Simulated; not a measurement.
All by the program, r2SCAN, independent particles, without spin-orbit coupling, without spin polarisation; meshes and broadenings differ.

Problem. Order these by electronic dielectric constant ε∞ (mean of the axes), highest first.
A. Bi2Se3 (R-3m), 28.4 Å³ an atom
B. RbScS2 (R-3m), 24.0 Å³ an atom
C. NaF (Fm-3m), 12.5 Å³ an atom
D. NaScSe2 (R-3m), 23.0 Å³ an atom

Solution. A (19.10), D (6.81), B (5.63), C (1.82).

For reference: NaScSe2, least direct gap 2.31 eV, ε∞ = 7.21 along the first axis, strongest peak along the first axis at 3.03 eV; NaF, least direct gap 7.11 eV, ε∞ = 1.82 along the first axis, strongest peak along the first axis at 14.63 eV; RbScS2, least direct gap 2.87 eV, ε∞ = 5.85 along the first axis, strongest peak along the first axis at 3.34 eV; Bi2Se3, least direct gap 0.49 eV, ε∞ = 19.59 along the first axis, strongest peak along the first axis at 2.55 eV.

Wall times in the study that this comes from, which may hold more runs than are used here, on shared hosts:

| run | level | formula | atoms | k-mesh | cutoff | dense mesh | hardware | wall time |
| --- | --- | --- | --- | --- | --- | --- | --- | --- |
| SCF and bands | PBE | NaScSe2 | 4 | 7×7×7 | 420 eV | – | 4 threads of Intel Xeon Platinum 8488C (Sapphire Rapids) | 2.6 s |
| SCF and optical response | r2SCAN | NaScSe2 | 4 | 7×7×7 | 500 eV | 8×8×8 | 4 threads of Intel Xeon Platinum 8488C (Sapphire Rapids) | 84 s |
| SCF and bands | PBE | NaF | 2 | 8×8×8 | 420 eV | – | 4 threads of Arm Neoverse V1 | 0.51 s |
| SCF and optical response | r2SCAN | NaF | 2 | 8×8×8 | 500 eV | 10×10×10 | 4 threads of Arm Neoverse V1 | 3.8 s |
| SCF and bands | PBE | RbScS2 | 4 | 7×7×7 | 420 eV | – | 4 threads of Arm Neoverse V1 | 5.9 s |
| SCF and optical response | r2SCAN | RbScS2 | 4 | 7×7×7 | 500 eV | 8×8×8 | 4 threads of Arm Neoverse V1 | 96 s |
| SCF and bands | PBE | Bi2Se3 | 5 | 6×6×6 | 420 eV | – | 4 threads of Arm Neoverse V1 | 6.6 s |
| SCF and optical response | r2SCAN | Bi2Se3 | 5 | 6×6×6 | 500 eV | 6×6×6 | 4 threads of Arm Neoverse V1 | 5.1 min |
